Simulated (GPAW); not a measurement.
The Ti K edge of atom 1 in TiO2 (Rutile, P4_2/mnm), with 4 O at 1.95 Å and 2 O at 1.98 Å (octahedral, site symmetry mmm), was computed in 2 ways: full core hole (charged cell) and no core hole. Program and functional: GPAW, PBE, Gaussian full width 0.94 eV up to 4 eV, rising linearly to 3.5 eV at 25 eV; cells of 6 and 12 atoms (the run without a hole in the smaller).

Each run is counted from its own lowest empty level or Fermi level and scaled to a mean of 1 over its first 20 eV.

```
E (eV)  run 1  run 2
 -2.00   0.00   0.00
 -1.25   0.00   0.00
 -0.50   0.01   0.00
  0.25   0.16   0.03
  1.00   0.42   0.02
  1.75   0.20   0.16
  2.50   0.05   0.32
  3.25   0.22   0.20
  4.00   0.38   0.07
  4.75   0.21   0.19
  5.50   0.05   0.35
  6.25   0.01   0.17
  7.00   0.05   0.03
  7.75   0.12   0.02
  8.50   0.31   0.05
  9.25   0.64   0.15
 10.00   0.91   0.38
 10.75   0.95   0.77
 11.50   0.91   1.11
 12.25   0.97   1.17
 13.00   1.06   1.16
 13.75   1.14   1.23
 14.50   1.36   1.37
 15.25   1.91   1.62
 16.00   2.50   2.07
 16.75   2.71   2.66
 17.50   2.58   3.09
 18.25   2.41   3.12
 19.00   2.39   2.92
 19.75   2.54   2.76
 20.50   2.76   2.76
 21.25   2.93   2.88
 22.00   2.93   2.98
 22.75   2.79   2.93
 23.50   2.56   2.75
 24.25   2.27   2.52
 25.00   1.93   2.28
 25.75   1.60   2.01
 26.50   1.37   1.71
 27.25   1.24   1.43
 28.00   1.21   1.25
 28.75   1.24   1.19
 29.50   1.32   1.21
 30.25   1.45   1.27
 31.00   1.62   1.38
 31.75   1.84   1.53
```

**Question.** Which run is which?

Run 1: no core hole (area from −2 to 6 eV 1.3, main maxima 1.1 eV (0.42), 4.0 eV (0.38), 16.7 eV (2.71) and 21.6 eV (2.95)). Run 2: full core hole (charged cell) (area from −2 to 6 eV 1.0, main maxima 2.5 eV (0.32), 5.5 eV (0.35), 17.9 eV (3.15) and 22.2 eV (2.98)). With each curve scaled to its own mean, the area from −2 to 6 eV with the hole is 1.0 against 1.3, and the centre of weight from −1 to 20 eV moves by +0.7 eV (first and strongest maxima below 20 eV: 1.1 eV (0.42), 4.0 eV (0.38) and 16.7 eV (2.71) without the hole, 2.5 eV (0.32), 5.5 eV (0.35) and 17.9 eV (3.15) with it): the weight at the onset falls. The hole also narrows the gap from 1.9 to 0.6 eV by pulling down the level that sets the zero, so features seem to sit higher above it.

Wall times of the underlying runs (GPAW, PBE, TiO2, cutoff 500 eV), all on 2 MPI ranks of Intel Xeon Platinum 8259CL at 2.50GHz (Skylake/Cascade Lake), shared host:

| run | atoms | k-mesh | spectrum's k-mesh | empty bands | core hole | wall time |
| --- | --- | --- | --- | --- | --- | --- |
| SCF | 6 | 6×6×8 | – | – | – | 45 s |
| core-level spectrum | 6 | 6×6×8 | 4×4×6 | 50 | – | 71 s |
| core-level spectrum | 12 | 4×4×4 | 4×4×4 | 97 | FCH | 3.1 min |

[Banner, clock and machine lines of the logs are left out without a mark of their own.]

[Logs are printed without paths, hosts, clocks, repeated set-up lines and the standing remarks that a program may print on its own settings, such as how far it seeks lower states.]

[Hosts, paths, dates, database ids (printed as entryN), source tags and the programs' standing remarks are cut or masked in the printed files.]

[Lists of maxima count a maximum above −3 eV only where it reaches 4 % of the highest in the window and stands out from its surroundings by 2 % of it (1.5 % where it reaches 55 %); shoulders and weaker maxima are passed over, and of the rest the first, up to two pre-edge ones and the few strongest are named.]
